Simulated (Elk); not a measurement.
# Collinear magnetic orders of SrMn2As2 with Elk, part 2 of 2

Wanted: the moments of SrMn2As2 and the energy of each order that was tried.

Elk 11.2.3 (patched build); PBE; all-electron APW+lo, Dirac cores, scalar-relativistic bands.

So far. Step 2 (Run 1 (ferro ++)): After 26 cycles the largest moment stands at 2.80 μB.

## 3. Start 2: antiferro +-

Another pattern of signs weighs the neighbour shells otherwise.

File elk.in:

```
tasks
  0

xctype
  20

rgkmax
  7.0

nempty
  12

swidth
  0.001837

reducebf
  0.5

epsengy
  1e-05

maxscl
  100

lmaxi
  3

spinpol
  .true.

sppath
  './'

avec
  7.70310947659 0.00000000000 0.00000000000
  -3.85155473839 6.67108849487 0.00000000000
  0.00000000000 0.00000000000 13.89225924422

atoms
  3
  'Sr.in'
  1
  0.0000000000 0.0000000000 0.0000000000   0.000000 0.000000 0.000000
  'Mn.in'
  2
  0.6666666700 0.3333333300 0.3876830000   0.000000 0.000000 -0.175000
  0.3333333300 0.6666666700 0.6123170000   0.000000 0.000000 0.175000
  'As.in'
  2
  0.6666666700 0.3333333300 0.7179570000   0.000000 0.000000 0.000000
  0.3333333300 0.6666666700 0.2820430000   0.000000 0.000000 0.000000

ngridk
  10 10 4
```

The run is started by

```sh
$ OMP_NUM_THREADS=4 elk
```

Numbers of over 12 decimals in the logs are rounded to 6 here.

The program printed:

```text
Warning(gndstate): core states of species 3 leak from the muffin-tin :   0.3202902879E-03

--- INFO.OUT ---
┌─────────────────────────┐
│ Elk code version 11.2.3 │
└─────────────────────────┘

All units are atomic (Hartree, Bohr, etc.)

┌─────────────────────────────────────────────────┐
│ Ground-state run starting from atomic densities │
└─────────────────────────────────────────────────┘

Lattice vectors :
   7.703109477       0.000000000       0.000000000
  -3.851554738       6.671088495       0.000000000
   0.000000000       0.000000000       13.89225924

Species : 1 (Sr)
 parameters loaded from : Sr.in
 name : strontium
 nuclear charge    :   -38.00000000
 electronic charge :    38.00000000
 atomic mass :    159721.4892
 muffin-tin radius :    2.600000000
 number of radial points in muffin-tin :   1193
 inner part over the whole radius :   0.9909106339E-02
 number on inner part of muffin-tin    :    847
 approximate nuclear radius :   0.8067967193E-04
 number of mesh points to nuclear radius :    415
 atomic positions (lattice), magnetic fields (Cartesian) :
  1 :   0.00000000  0.00000000  0.00000000    0.00000000  0.00000000  0.00000000

Species : 2 (Mn)
 parameters loaded from : Mn.in
 name : manganese
 nuclear charge    :   -25.00000000
 electronic charge :    25.00000000
 atomic mass :    100145.9370
 muffin-tin radius :    2.269126015
 number of radial points in muffin-tin :    993
 inner part over the whole radius :   0.9962542016E-02
 number on inner part of muffin-tin    :    699
 approximate nuclear radius :   0.7074591925E-04
 number of mesh points to nuclear radius :    331
 atomic positions (lattice), magnetic fields (Cartesian) :
  1 :  -0.33333333  0.33333333  0.38768300    0.00000000  0.00000000 -0.17500000
  2 :   0.33333333 -0.33333333 -0.38768300    0.00000000  0.00000000  0.17500000

Species : 3 (As)
 parameters loaded from : As.in
 name : arsenic
 nuclear charge    :   -33.00000000
 electronic charge :    33.00000000
 atomic mass :    136573.7220
 muffin-tin radius :    2.269126015
 number of radial points in muffin-tin :    993
 inner part over the whole radius :   0.9868265398E-02
 number on inner part of muffin-tin    :    701
 approximate nuclear radius :   0.7712558785E-04
 number of mesh points to nuclear radius :    342
 atomic positions (lattice), magnetic fields (Cartesian) :
  1 :  -0.33333333  0.33333333 -0.28204300    0.00000000  0.00000000  0.00000000
  2 :   0.33333333 -0.33333333  0.28204300    0.00000000  0.00000000  0.00000000

Total number of atoms per unit cell :    5
Total muffin-tin volume :    269.3823970
 ratio of muffin-tin to unit cell volume :   0.3773406229

Spin treatment :
 spin-polarised
 global magnetic field (Cartesian) :    0.000000000       0.000000000       0.000000000
 collinear magnetisation in z-direction

Number of Bravais lattice symmetries :   24
Number of crystal symmetries         :   12
Crystal has inversion symmetry
Real symmetric eigensolver will be used

k-point grid :     10    10     4
k-point offset :    0.000000000       0.000000000       0.000000000
k-point set is reduced with full crystal symmetry group
Total number of k-points :       50

Muffin-tin radius times maximum |G+k| :    7.000000000
 using average radius
Maximum |G+k| for APW functions       :    2.997472516
Maximum (1/2)|G+k|²                   :    4.492420742
Maximum |G| for potential and density :    12.00000000
Constant for pseudocharge density :    8
 order of it for each species :   15  15  15
 order of it for pair densities of each species (exact exchange by exxq0 0: 15) :   12   9   9
Radial integration step length :    1

G-vector grid sizes :     30    30    54
Number of G-vectors :    20879

Maximum angular momentum used for
 APW functions            :    8
 outer part of muffin-tin :    6
 inner part of muffin-tin :    3

Number of empty states         :     60
Total number of valence states :    192
Total number of core states    :     84

Third-order local-orbitals added for an l without core states : T
Total number of local-orbitals :     94

Exchange-correlation functional :     20     0     0
 Perdew-Burke-Ernzerhof, Phys. Rev. Lett. 77, 3865 (1996)
 gradient requirement :    1
 generalised gradient approximation (GGA)

Smearing type :    3
 Fermi-Dirac
Smearing width :   0.1837000000E-02
Effective electronic temperature (K) :    580.0787206

Mixing type :    3
 Broyden mixing, J. Phys. A: Math. Gen. 17, L317 (1984)

Kohn-Sham potential initialised from atomic data

┌──────────────────────────────┐
│ Self-consistent loop started │
└──────────────────────────────┘

┌─────────────────┐
│ Loop number : 1 │
└─────────────────┘

Energies :
 Fermi                       :     0.124222
 sum of occupied eigenvalues :     -5843.7147398418
 electron kinetic            :      10247.347838353
 core electron kinetic       :      9597.5304967136
 Coulomb                     :     -19889.803178722
 Coulomb potential           :     -15577.898870798
 nuclear-nuclear             :     -1271.2165899004
 electron-nuclear            :     -21688.818774093
 Hartree                     :      3070.2321852724
 Madelung                    :     -12100.853743322
 xc potential                :     -512.89887147222
 xc effective B-field        :    -0.298969
 external B-field            :      0.000000
 exchange                    :     -370.67631703668
 correlation                 :     -7.407027
 electron entropic           :    -0.13490479214728E-02
 total energy                :     -10020.540032969
 (external B-field energy excluded from total)

Density of states at Fermi energy :    125.0210295
 (states/Hartree/unit cell)

Estimated indirect band gap :   0.4208016310E-03
 from k-point 16 to k-point 6
Estimated direct band gap   :   0.2791217323E-02
 at k-point 16

Charges :
 core                        :    84.00000000
 valence                     :    70.00000000
 interstitial                :    8.052621817
 muffin-tins (core leakage)
  species : 1 (Sr)
   atom 1                    :    35.90396817     (  0.2878076457E-04)
  species : 2 (Mn)
   atom 1                    :    23.79571387     ( -0.2214483530E-06)
   atom 2                    :    23.79571387     ( -0.2214483530E-06)
  species : 3 (As)
   atom 1                    :    31.22599113     (  0.3256664534E-03)
   atom 2                    :    31.22599113     (  0.3256664534E-03)
 total in muffin-tins        :    145.9473782
 total calculated charge     :    153.9989180
 total charge                :    154.0000000
 error                       :   0.1082004984E-02

Moments :
 interstitial                :   0.1756319557E-16
 muffin-tins
  species : 1 (Sr)
   atom 1                    :   0.1443581254E-21
  species : 2 (Mn)
   atom 1                    :    2.786584413
   atom 2                    :   -2.786584413
  species : 3 (As)
   atom 1                    :   0.1194895772E-01
   atom 2                    :  -0.1194895772E-01
 total in muffin-tins        :    0.000000000
 total moment                :   0.1756319557E-16

[... earlier loops left out ...]

┌──────────────────┐
│ Loop number : 22 │
└──────────────────┘

Energies :
 Fermi                       :     0.249393
 sum of occupied eigenvalues :     -5827.6755330298
 electron kinetic            :      10245.731873042
 core electron kinetic       :      9596.7892144520
 Coulomb                     :     -19887.348470490
 Coulomb potential           :     -15582.051061923
 nuclear-nuclear             :     -1271.2165899004
 electron-nuclear            :     -21679.549017678
 Hartree                     :      3063.4171370886
 Madelung                    :     -12096.322939528
 xc potential                :     -490.90530445770
 xc effective B-field        :    -0.451040
 external B-field            :      0.000000
 exchange                    :     -370.41756241408
 correlation                 :     -7.396133
 electron entropic           :    -0.66813939302724E-03
 total energy                :     -10019.430961101
 (external B-field energy excluded from total)

Density of states at Fermi energy :    57.72725646
 (states/Hartree/unit cell)

Estimated indirect band gap :   0.4818844687E-03
 from k-point 4 to k-point 9
Estimated direct band gap   :   0.6012940259E-02
 at k-point 38

Charges :
 core                        :    84.00000000
 valence                     :    70.00000000
 interstitial                :    8.418157417
 muffin-tins (core leakage)
  species : 1 (Sr)
   atom 1                    :    36.01425309     (  0.2846294110E-04)
  species : 2 (Mn)
   atom 1                    :    23.49552276     ( -0.2214486372E-06)
   atom 2                    :    23.49552276     ( -0.2214486372E-06)
  species : 3 (As)
   atom 1                    :    31.28827199     (  0.3202902879E-03)
   atom 2                    :    31.28827199     (  0.3202902879E-03)
 total in muffin-tins        :    145.5818426
 total calculated charge     :    153.9989463
 total charge                :    154.0000000
 error                       :   0.1053718625E-02

Moments :
 interstitial                :  -0.2749957132E-15
 muffin-tins
  species : 1 (Sr)
   atom 1                    :   0.2756765490E-21
  species : 2 (Mn)
   atom 1                    :    3.412255914
   atom 2                    :   -3.412255914
  species : 3 (As)
   atom 1                    :   0.1663589960E-01
   atom 2                    :  -0.1663589960E-01
 total in muffin-tins        :    0.000000000
 total moment                :  -0.2749957132E-15

┌──────────────────────────────┐
│ Self-consistent loop stopped │
└──────────────────────────────┘

Warning : core states of species 3 leak from the muffin-tin :   0.3202902879E-03

Wrote STATE.OUT
```

It took 12 min on 4 threads of Arm Neoverse N1, shared host; peak memory 0.57 GiB.

Spin moment in the muffin-tin sphere by atom:

```
atom  spin moment in the muffin-tin sphere (μB)
 Sr1                                       0.00
 Mn2                                       3.41
 Mn3                                      -3.41
 As4                                       0.02
 As5                                      -0.02
```

This step gave:

| Property | Result |
| --- | --- |
| density of states at the Fermi level | 2.121 states/eV/cell |
| moment between the spheres | 0 μB |
| magnetization | 0 μB |
| final state | antiferromagnetic |

It lies 266 meV a seeded atom under the first start, and its largest moment is 3.41 μB against 2.80 μB.

## 4. Order 3, typed as no spin polarisation

A run without seeds gives the energy of the state without moments.

elk.in, as its differences from that of step 3:

```diff
@@ -15,5 +15,2 @@
 
-reducebf
-  0.5
-
 epsengy
@@ -26,5 +23,2 @@
   3
-
-spinpol
-  .true.
 
@@ -45,4 +39,4 @@
   2
-  0.6666666700 0.3333333300 0.3876830000   0.000000 0.000000 -0.175000
-  0.3333333300 0.6666666700 0.6123170000   0.000000 0.000000 0.175000
+  0.6666666700 0.3333333300 0.3876830000   0.000000 0.000000 0.000000
+  0.3333333300 0.6666666700 0.6123170000   0.000000 0.000000 0.000000
   'As.in'
```

The run is started by

```sh
$ OMP_NUM_THREADS=4 elk
```

The program printed:

```text
Warning(gndstate): core states of species 3 leak from the muffin-tin :   0.3177953113E-03

--- INFO.OUT ---
┌─────────────────────────┐
│ Elk code version 11.2.3 │
└─────────────────────────┘

All units are atomic (Hartree, Bohr, etc.)

┌─────────────────────────────────────────────────┐
│ Ground-state run starting from atomic densities │
└─────────────────────────────────────────────────┘

Lattice vectors :
   7.703109477       0.000000000       0.000000000
  -3.851554738       6.671088495       0.000000000
[...]
atom 2                    :    23.53864504     ( -0.2214490653E-06)
  species : 3 (As)
   atom 1                    :    31.22039287     (  0.3177953113E-03)
   atom 2                    :    31.22039287     (  0.3177953113E-03)
 total in muffin-tins        :    145.5326234
 total calculated charge     :    153.9989128
 total charge                :    154.0000000
 error                       :   0.1087161793E-02

┌──────────────────────────────┐
│ Self-consistent loop stopped │
└──────────────────────────────┘

Warning : core states of species 3 leak from the muffin-tin :   0.3177953113E-03

Wrote STATE.OUT

[key lines of the parts left out:]
total energy                :     -10019.371019103
```

Elapsed: 79 s, on 4 threads; peak memory 0.23 GiB; 5 min of CPU time.

Read from the output:

* density of states at the Fermi level: 9.877 states/eV/cell
* final state: non-magnetic (no spin polarisation)

It lies 549 meV a seeded atom over the first start.

## 5. Ranking

These are free energies at a smearing of 0.05 eV, so its entropy term is in the differences. They are divided by the number of seeded atoms, so that cells of unlike size compare.

Orders:

```
               start        final state  typed order kept  energy over the lowest (meV a seeded atom)  largest sphere moment (μB)  net moment (μB a primitive cell)  DOS at the Fermi level (states/eV a primitive cell)  mesh matched  CPU time (s)
            ferro ++      ferromagnetic               yes                                       266.1                       2.805                             5.791                                                4.377           yes          3394
        antiferro +-  antiferromagnetic               yes                                           0                       3.412                                 0                                                2.121           yes          2821
no spin polarisation       non-magnetic                 -                                       815.6                           0                                 0                                                9.877           yes           303
```

## 6. Results

```
lowest state found                 : antiferromagnetic (typed antiferro +-)
largest site moment                : 3.41 μB
next state                         : ferromagnetic, 266 meV a seeded atom higher
energy gained by spin polarisation : 816 meV a seeded atom
```

What this shows: The lowest state found is antiferromagnetic, reached from the start antiferro +-, with moments up to 3.41 μB. The next state costs 266 meV a seeded atom. This is the lowest of 3 finished starts, no proof of the ground state. Computed site moments are spin alone, inside the muffin-tin sphere; measured ones also hold the orbital part and what lies outside the sphere, and fluctuations can lower them.

Comparison with the measured values:

| quantity | measured | PBE |
| --- | --- | --- |
| moment (Mn) (μB) | 3.6 | 3.41 (-5.2 %) |

Measured values from arxiv:1606.03969 (2016).

Verdict: The moment is off by -5.2 %. No cell relaxation is part of this session.

[Logs and program files are shortened in this print: banners, set-up blocks, solver, clock and traceback lines can be left out without a mark of their own.]

[Logs are printed without paths, hosts, clocks, repeated set-up lines and the standing remarks that a program may print on its own settings, such as how far it seeks lower states.]

[Hosts, paths, dates, database ids (printed as entryN), source tags and the programs' standing remarks are cut or masked in the printed files.]

[Where a cell is said to come from a database of computed structures, the database is the Materials Project.]
